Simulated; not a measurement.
## ZnCu (Pm-3m): vibrational entropy S against temperature, fitted and tested on a withheld row

System: ZnCu (Pm-3m), 1 Zn and 1 Cu in the cell. Cell as run: a = 2.908, b = 2.908, c = 2.908 Å, angles 90.0, 90.0, 90.0°, 2 atoms. From the study “Lattice dynamics of ZnCu (Pm-3m)”.

Method: DFT PBEsol, scalar-relativistic, plane waves, PAW. Settings shared by all rows: cutoff 420 eV, 16×16×16 k-mesh, 4×4×4 q-mesh, Methfessel-Paxton occupations, smearing width 0.15 eV. The phonon runs are without spin polarisation, although the cell has an odd electron count. These are harmonic frequencies at zero temperature: anharmonic shifts, linewidths and thermal expansion are left out.

Harmonic thermodynamic functions per atom, from the density of states. Interpolated from a 4×4×4 q mesh.

The table, with one value held back:

```csv
temperature (K),vibrational entropy S (J/mol-atom/K)
0,0.00
50,4.56
100,13.32
200,27.28
300,36.68
400,43.60
500,?
600,53.52
700,57.33
800,60.64
900,63.56
1000,66.17
```

Choose a law, fit it, and give the withheld vibrational entropy S (temperature = 500 K).

**Law.** At high temperature the harmonic entropy is S = 3R [ln(T/θ₀) + 1] + b/T², with kθ₀ the geometric mean of ħω, so S − 3R ln T is a straight line in 1/T² (3R = 24.943 J/(mol K), T in K). Only rows from 300 K up are used. In symbols, S − 3R ln T = c0 + c1 (10⁴/T²), with vibrational entropy S in J/mol-atom/K.

**Fit.** Least squares on 7 rows: the means are 0.0371096 for 10⁴/T² and -105.986 for S − 3R ln T; the sums about the means are Sxx = 0.00829651 and Sxy = 0.0442736. So c1 = Sxy/Sxx = 5.3364 and c0 = -105.986 − c1 × 0.0371096 = -106.184.

```csv
temperature (K),10⁴/T²,S − 3R ln T,computed,fit,computed − fit
300,0.11111,-105.5917,36.68,36.681,-0.001
400,0.0625,-105.8475,43.60,43.597,0.003
600,0.027778,-106.0412,53.52,53.525,-0.005
700,0.020408,-106.0762,57.33,57.331,-0.001
800,0.015625,-106.0969,60.64,60.636,0.004
900,0.012346,-106.1149,63.56,63.557,0.003
1000,0.01,-106.1329,66.17,66.172,-0.002
```

The intercept is 3R (1 − ln θ₀), so θ₀ = exp(1 − c0/3R) = 192 K, or 133 cm⁻¹.

**Prediction.** At temperature = 500 K, 10⁴/T² = 0.04, the fit gives S − 3R ln T = -105.9705, so the law predicts 49.043 J/mol-atom/K. The computed value is 49.04 J/mol-atom/K, within one unit of its last digit of the prediction. The row lies between fitted rows, so this is an interpolation.

The run (DFPT phonons, PBEsol, ZnCu, 2 atoms, k-mesh 16×16×16, cutoff 420 eV, q-mesh 4×4×4) took 8.4 min on 4 threads of Arm Neoverse V1, shared host.

[Logs are printed without paths, hosts, clocks, repeated set-up lines and the standing remarks that a program may print on its own settings, such as how far it seeks lower states.]

[Hosts, paths, dates, database ids (printed as entryN), source tags and the programs' standing remarks are cut or masked in the printed files.]
